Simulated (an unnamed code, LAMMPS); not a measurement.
## A frame of liquid calcium in ammonia from 230 K, run at 300 K (111 atoms): a short ab initio trajectory

How do the atoms of a frame of liquid calcium in ammonia from 230 K, run at 300 K (111 atoms) move, and what local order do they keep?

Calculated with the unnamed code; Kohn-Sham DFT, PBE, PAW (set soft_2), plane waves.

Most raw output is cut from this account.

### 1. Starting point

The cell holds 111 atoms: 27 N, 81 H and 3 Ca. Cell: a = 11.343 Å, b = 11.343 Å, c = 11.343 Å, α = 90.0°, β = 90.0°, γ = 90.0°. 27 NH3, 3 Ca placed at random, at 0.66 g/cm³; overlaps pushed apart, then 10 ps at 330 K with divalent ions of Li, Roberts, Chakravorty and Merz (J. Chem. Theory Comput. 9, 2733 (2013)); MMFF94 bonds, angles, torsions, charges and radii (Halgren, J. Comput. Chem. 17, 490 (1996)) in harmonic and 12-6 forms; charges of ions scaled by 0.5. Snapshot after 20 ps at 230 K and fixed volume.

What the set-up can't give: The network of contacts between molecules at the start is that of the classical potential that made the cell. The functional has no dispersion term, which matters for the binding between molecules or layers. The density was typed from a rule of thumb and may lie off the real one at this temperature. The cell was made at 230 K but the dynamics is set to 300 K: the trajectory isn't one at 230 K. Only the Γ point is sampled, in a cell whose shortest periodic width is 11 Å.

### 2. How the cell was made

A classical potential makes the cell.

This step: classical MD, divalent ions of Li, Roberts, Chakravorty and Merz (J. Chem. Theory Comput. 9, 2733 (2013)); MMFF94 bonds, angles, torsions, charges and radii (Halgren, J. Comput. Chem. 17, 490 (1996)) in harmonic and 12-6 forms; charges of ions scaled by 0.5 (LAMMPS 22 Jul 2025 - Update 4).

in.lmp reads:

```
# liquid calcium in ammonia
units real
atom_style full
boundary p p p
bond_style harmonic
angle_style harmonic
dihedral_style opls
improper_style harmonic
special_bonds lj 0 0 0.5 coul 0 0 0.75
read_data data.lmp
neigh_modify delay 0 every 1 check yes one 4000
comm_modify cutoff 12.0
timestep 0.5
thermo_style custom step time temp pe press density
thermo_modify norm yes
# push overlapping molecules apart
pair_style soft 2.6
pair_coeff * * 0.0
variable a equal ramp(1,60)
fix ad all adapt 1 pair soft a * * v_a
velocity all create 330 665564 mom yes dist gaussian
fix lim all nve/limit 0.03
fix lan all langevin 330 330 50 665565 zero yes
thermo 1000
run 3000 post no
unfix ad
pair_style lj/cut/coul/long 9.0
pair_modify mix arithmetic tail yes
pair_coeff 1 1 0.0721 3.4450   # N
pair_coeff 2 2 0.0100 1.2000   # H
pair_coeff 3 3 0.0979 2.9132   # Ca
kspace_style pppm 1.0e-4
thermo 100
minimize 1e-5 1e-3 300 3000
# [... 15 lines left out ...]
compute msd all msd com yes
thermo 5000
fix md all nvt temp 230 230 100
run 20000 post no
print "== T230: mean square displacement over the hold $(c_msd[4]:%.2f) A^2"
unfix md
uncompute msd
write_dump all custom T230.dump id type xs ys zs modify sort id
```

Run with:

```console
lmp -in in.lmp -log none -nocite
```

The input also reads data.lmp (atoms, bonds and types; not printed here).

### 3. Single point at the start

A single point comes first, to see the forces before anything moves.

input.yaml reads:

```yaml
crystal:
  lattice:
    - [11.34302, 0.0, 0.0]
    - [0.0, 11.34302, 0.0]
    - [0.0, 0.0, 11.34302]
  atoms:
    - { symbol: "N", position: [0.24047, 0.33274, 0.81092] }
    - { symbol: H, position: [0.22555, 0.42008, 0.81837] }
    - { symbol: H, position: [0.19795, 0.29108, 0.87499] }
    - { symbol: H, position: [0.32287, 0.33254, 0.82864] }
    - { symbol: "N", position: [0.38183, 0.2798, 0.54924] }
    - { symbol: H, position: [0.37666, 0.35533, 0.50373] }
    - { symbol: H, position: [0.40055, 0.30835, 0.63314] }
    - { symbol: H, position: [0.45379, 0.24221, 0.50907] }
    - { symbol: "N", position: [0.43719, 0.44229, 0.08852] }
    - { symbol: H, position: [0.39843, 0.36299, 0.07386] }
    - { symbol: H, position: [0.44931, 0.47638, 0.00563] }
    - { symbol: H, position: [0.52256, 0.42588, 0.11364] }
    - { symbol: "N", position: [0.2804, 0.71214, 0.16431] }
    - { symbol: H, position: [0.29379, 0.79852, 0.18018] }
    - { symbol: H, position: [0.26529, 0.71276, 0.07598] }
    - { symbol: H, position: [0.19205, 0.70353, 0.19117] }
    - { symbol: "N", position: [0.68618, 0.2667, 0.6788] }
    - { symbol: H, position: [0.68077, 0.3564, 0.68369] }
    - { symbol: H, position: [0.77545, 0.24917, 0.68271] }
    - { symbol: H, position: [0.67125, 0.24745, 0.59134] }
    - { symbol: "N", position: [0.93766, 0.60592, 0.39241] }
    - { symbol: H, position: [0.92922, 0.66211, 0.46229] }
    - { symbol: H, position: [0.01456, 0.62278, 0.35003] }
    - { symbol: H, position: [0.87761, 0.63785, 0.33518] }
    - { symbol: "N", position: [0.77117, 0.58808, 0.61502] }
    - { symbol: H, position: [0.79122, 0.65749, 0.67077] }
    - { symbol: H, position: [0.84357, 0.57812, 0.56265] }
    - { symbol: H, position: [0.71341, 0.62052, 0.55515] }
    - { symbol: "N", position: [0.32631, 0.58232, 0.45801] }
    - { symbol: H, position: [0.36546, 0.62265, 0.52698] }
    - { symbol: H, position: [0.2552, 0.63469, 0.45371] }
    - { symbol: H, position: [0.27895, 0.50504, 0.48718] }
    - { symbol: "N", position: [0.69149, 0.79344, 0.91437] }
    - { symbol: H, position: [0.60305, 0.80119, 0.89456] }
    - { symbol: H, position: [0.70804, 0.86211, 0.97262] }
    - { symbol: H, position: [0.72561, 0.82516, 0.83894] }
    - { symbol: "N", position: [0.09415, 0.45909, 0.54968] }
    - { symbol: H, position: [0.11053, 0.49571, 0.46545] }
    - { symbol: H, position: [0.11979, 0.53077, 0.59265] }
    - { symbol: H, position: [0.00299, 0.46309, 0.54486] }
    - { symbol: "N", position: [0.00546, 0.73564, 0.61605] }
    - { symbol: H, position: [0.96254, 0.8151, 0.61309] }
    - { symbol: H, position: [0.94887, 0.66531, 0.6324] }
    - { symbol: H, position: [0.05935, 0.74321, 0.68506] }
    - { symbol: "N", position: [0.81142, 0.96384, 0.54606] }
    - { symbol: H, position: [0.82391, 0.88058, 0.51528] }
    - { symbol: H, position: [0.72602, 0.96457, 0.57939] }
    - { symbol: H, position: [0.79858, 0.01331, 0.4685] }
    - { symbol: "N", position: [0.8145, 0.52217, 0.0753] }
    - { symbol: H, position: [0.8935, 0.55018, 0.0934] }
    - { symbol: H, position: [0.78346, 0.58563, 0.01917] }
    - { symbol: H, position: [0.76675, 0.53484, 0.15463] }
    - { symbol: "N", position: [0.62918, 0.532, 0.84027] }
    - { symbol: H, position: [0.54954, 0.52286, 0.80706] }
    - { symbol: H, position: [0.62718, 0.61387, 0.87875] }
    - { symbol: H, position: [0.68414, 0.54017, 0.77102] }
    - { symbol: "N", position: [0.92973, 0.26134, 0.91724] }
    - { symbol: H, position: [0.99323, 0.21672, 0.87578] }
    - { symbol: H, position: [0.94964, 0.35078, 0.92794] }
    - { symbol: H, position: [0.93626, 0.22377, 0.99961] }
    - { symbol: "N", position: [0.54788, 0.74792, 0.15299] }
    - { symbol: H, position: [0.62506, 0.74518, 0.10803] }
    - { symbol: H, position: [0.48451, 0.75269, 0.08769] }
    - { symbol: H, position: [0.55463, 0.82975, 0.19338] }
    - { symbol: "N", position: [0.5129, 0.20486, 0.87442] }
    - { symbol: H, position: [0.55473, 0.13392, 0.91079] }
    - { symbol: H, position: [0.4436, 0.17969, 0.82972] }
    - { symbol: H, position: [0.56602, 0.22963, 0.80834] }
    - { symbol: "N", position: [0.42868, 0.76596, 0.62541] }
    - { symbol: H, position: [0.48871, 0.81996, 0.58743] }
    - { symbol: H, position: [0.35361, 0.80189, 0.59492] }
    - { symbol: H, position: [0.42951, 0.76982, 0.71526] }
    - { symbol: "N", position: [0.01353, 0.0684, 0.23214] }
    - { symbol: H, position: [0.97402, 0.14477, 0.23068] }
    - { symbol: H, position: [0.97894, 0.0282, 0.30626] }
    - { symbol: H, position: [0.09595, 0.08269, 0.26086] }
    - { symbol: "N", position: [0.54022, 0.02857, 0.61799] }
    - { symbol: H, position: [0.59704, 0.09106, 0.65321] }
    [... 27 atom lines left out ...]
    - { symbol: H, position: [0.00397, 0.8267, 0.3727] }
    - { symbol: H, position: [0.03215, 0.89748, 0.24531] }
    - { symbol: H, position: [0.96717, 0.76879, 0.24713] }
    - { symbol: Ca, position: [0.15086, 0.24478, 0.59265] }
    - { symbol: Ca, position: [0.7074, 0.33534, 0.93249] }
    - { symbol: Ca, position: [0.4388, 0.59004, 0.26251] }
kpoints:
  mp_grid: { grid: [1, 1, 1] }
hamiltonian:
  xc: pbe
scf:
  occupations: { method: fermi_dirac, width: 0.05 }
output:
  forces: true
  stress: true
```

Run with:

```console
dft run input.yaml --threads 4 --pin off --max-ram 8192MiB --backend cpu --events-out ev --progress --plain --runs-dir out
```

Run time: 14 s. Hardware: 4 threads of Intel Xeon Platinum 8259CL at 2.50GHz (Skylake/Cascade Lake), shared host; peak memory 1.4 GiB; 52 s of CPU time.

The run gave:

- free energy: -17130.7080 eV
- free energy per atom: -154.3307 eV/atom
- SCF cycles: 16
- pressure: 2.089 GPa
- r.m.s. force component: 0.7987 eV/Å
- longest force: 3.728 eV/Å
- Fermi energy: 2.006 eV

The r.m.s. force component of 0.80 eV/Å and the pressure of 2.1 GPa set the starting point.

Length of the force by element:

```
element  coordination  atoms  mean length of the force (eV/Å)  spread  least   most
     Ca           all      3                            0.314   0.148  0.105  0.436
      H           all     81                             1.02   0.679  0.159   3.73
      N           all     27                             1.63   0.809  0.434   3.35
```

### 4. Dynamics started at 300 K

A Langevin thermostat couples each atom to a heat bath, at the price of damped dynamics. The time step is 0.5 fs, short enough for the stretching of bonds to hydrogen.

Changes to input.yaml since step 3:

```diff
@@ -16 +16,8 @@
   stress: true
+md:
+  timestep: 0.5
+  n_steps: 250
+  ensemble: nvt_langevin
+  temperature: 300
+  initial_velocities: maxwell_boltzmann
+  seed: 4930
```

Wall time 27 min (4 threads); peak memory 1.6 GiB; 1.6 h of CPU time.

The program notes that the SCF threshold is loose for the stress and it switched symmetry off.

Rows from the run:

```
time (fs)  T (K)  potential (meV/atom)
      0.0    297                   0.0
      8.5    372                  -8.1
     16.5    362                  -9.1
     25.0    375                 -12.9
     33.5    388                 -18.8
     41.5    387                 -20.4
     50.0    384                 -21.4
     58.5    329                 -16.0
     66.5    355                 -17.0
     75.0    377                 -22.2
     83.5    395                 -25.5
     91.5    339                 -19.6
    100.0    362                 -22.5
    108.5    365                 -26.8
    116.5    349                 -28.8
    125.0    375                 -33.4
```

Mean square displacement from the first frame to the last: N 0.43 Å², H 1.2 Å², Ca 0.12 Å².

Table of mean square displacement by time lag:

```
time lag (fs)  Ca (Å²)   H (Å²)   N (Å²)
          0.5   7.1e-6   2.2e-4   1.9e-5
          3.0   2.5e-4  0.00721   6.5e-4
          5.5   8.2e-4   0.0204  0.00210
          8.0  0.00168   0.0364  0.00427
         13.0  0.00423   0.0791   0.0107
         16.0  0.00624    0.108   0.0157
         18.5  0.00819    0.133   0.0205
         21.0   0.0104    0.162   0.0259
         23.5   0.0128    0.195   0.0318
         26.0   0.0155    0.231   0.0381
         28.5   0.0183    0.266   0.0448
         34.0   0.0253    0.346   0.0610
         36.5   0.0287    0.380   0.0688
         39.0   0.0323    0.411   0.0769
         41.5   0.0359    0.443   0.0851
         44.0   0.0397    0.475   0.0935
         47.0   0.0443    0.513    0.104
         49.5   0.0481    0.542    0.112
         54.5   0.0559    0.598    0.129
         57.0   0.0598    0.623    0.138
         59.5   0.0637    0.645    0.147
         62.5   0.0683    0.672    0.157
```

The drift taken off is the plain mean over atoms, not the centre of mass, so with hydrogen in the cell the heavy atoms' values at short lags are too large.

Over the second half of 125 fs the temperature averages 364 K with swings of 16 K r.m.s. From first frame to last H has the largest mean square displacement, 1.2 Å² at the end; the farthest move is 2.35 Å. The mean temperature of 364 K lies well off the 300 K of the input, so the thermostat hasn't yet brought the run to equilibrium. The count of bonds goes from 96 in the first frame to 96 in the last, by one set of cutoffs: 1 pairs passed out of them and 1 came within. The run spans 0.12 ps, too short for its means to be equilibrium values.

### 5. Local order late in the run

The g(r) is a mean over the second half; what follows it is taken at the last frame.

Bonds before and after, by the cutoffs listed below:

```
pair  bonds before  bonds after  mean before (Å)  mean after (Å)  spread before (Å)  spread after (Å)
 H-N            81           81            1.021           1.032              0.024             0.027
N-Ca            15           15            2.638           2.538              0.126             0.105
```

Density 0.66 g/cm³, 13.15 Å³ an atom.

Mean of 14 frames. g(r), total and by pair (bins of 0.2 Å):

```
r (Å)  total   H-H    H-N  H-Ca   N-N  N-Ca  Ca-Ca
 0.90   0.88  0.00   2.48  0.00  0.00  0.00   0.00
 1.10   6.27  0.00  17.71  0.00  0.00  0.00   0.00
 1.30   0.00  0.00   0.00  0.00  0.00  0.00   0.00
 1.50   0.86  1.61   0.00  0.00  0.00  0.00   0.00
 1.70   2.01  3.76   0.02  0.00  0.00  0.00   0.00
 1.90   0.21  0.20   0.28  0.00  0.00  0.00   0.00
 2.10   0.30  0.42   0.21  0.00  0.00  0.00   0.00
 2.30   0.44  0.65   0.15  0.00  0.00  3.42   0.00
 2.50   0.65  0.76   0.28  0.49  0.00  9.75   0.00
 2.70   0.78  0.78   0.71  1.60  0.03  3.58   0.00
 2.90   1.03  0.93   0.95  3.12  1.22  0.25   0.00
 3.10   1.07  0.93   0.99  3.87  1.10  0.37   0.00
 3.30   1.08  0.91   1.18  2.13  1.50  0.33   0.00
 3.50   1.25  1.13   1.37  0.92  2.04  0.00   0.00
 3.70   1.14  1.10   1.25  0.29  1.60  0.00   0.00
 3.90   1.17  1.16   1.26  0.66  1.30  0.03   0.00
 4.10   1.07  1.04   1.19  0.52  1.17  0.09   0.00
 4.30   1.06  1.03   1.13  0.55  1.26  0.76   0.00
 4.50   1.02  1.08   0.96  0.76  1.11  0.50   0.00
 4.70   0.95  0.98   0.94  0.86  0.76  0.68   0.00
 4.90   0.94  0.97   0.91  1.01  0.60  2.29   0.00
 5.10   0.93  0.99   0.88  0.96  0.51  1.50   0.00
 5.30   0.93  0.94   0.95  1.20  0.62  0.88   0.00
 5.50   0.89  0.94   0.85  1.03  0.71  0.67   0.00
```

Bonds by pair of elements; cutoffs follow the first minimum of g(r), held within bounds set by covalent radii, and pairs that aren't listed don't count as bonded (cutoffs were set anew for this text, so counts can differ from the run's own analysis):

```
pair A-B  cutoff (Å)  bonds  mean length (Å)  spread (Å)  shortest (Å)  B about A  A about B
     H-N        1.27     81             1.03       0.027         0.967          1          3
    N-Ca        2.98     15             2.54       0.105          2.42      0.556          5
```

How many atoms have how many bonded neighbours:

```
element  mean   1   3   4  5
     Ca     5   0   0   0  3
      H     1  81   0   0  0
      N  3.56   0  12  15  0
```

Bond angles, per cent of each kind in bins of 5°:

```
angle (°)  H-N-H  Ca-N-H  N-Ca-N
    70–75    0.0     0.0     3.3
    75–80    0.0     0.0     6.7
    80–85    0.0     0.0    23.3
    85–90    0.0     6.7    13.3
    90–95    1.2     2.2    10.0
   95–100    7.4     8.9     3.3
  100–105   35.8    15.6     0.0
  105–110   33.3     8.9     0.0
  110–115   17.3    13.3    10.0
  115–120    4.9    17.8     0.0
  120–125    0.0     8.9     0.0
  125–130    0.0     8.9    10.0
  130–135    0.0     4.4     0.0
  135–140    0.0     4.4     3.3
  140–145    0.0     0.0     3.3
  145–150    0.0     0.0     3.3
  150–155    0.0     0.0     0.0
  155–160    0.0     0.0     6.7
  160–165    0.0     0.0     0.0
  165–170    0.0     0.0     3.3
```

Bond angles (no mean is given where the spread exceeds 20°):

```
 angle  count  mean (°)  spread (°)
 H-N-H     81       106         5.1
Ca-N-H     45       112        12.8
N-Ca-N     30         -           -
```

Bond length by coordination (bonds to H left out):

```
element  coordination  atoms  mean bond length (Å)
      N             4     15                  2.54
```

For some of the pairs, g(r) has its first main peak near 1.6 Å (H-H), 1.0 Å (H-N), 3.0 Å (H-Ca) and 2.5 Å (N-Ca). With the cutoffs above, all Ca atoms have 5, all H atoms have 1 and 56 % of N atoms have 4 bonded neighbours. The H-N-H angle averages 106° with a spread of 5°.

(Continued in part 2 of 2.)

[Logs are printed without paths, hosts, clocks, repeated set-up lines and the standing remarks that a program may print on its own settings, such as how far it seeks lower states.]

[Hosts, paths, dates, database ids (printed as entryN), source tags and the programs' standing remarks are cut or masked in the printed files.]

[The MMFF94 radii named for the starting cell were scaled by 0.96; in molecules described by MMFF94, hydrogen bound to N, O or S took a small fixed 12-6 site in their place.]
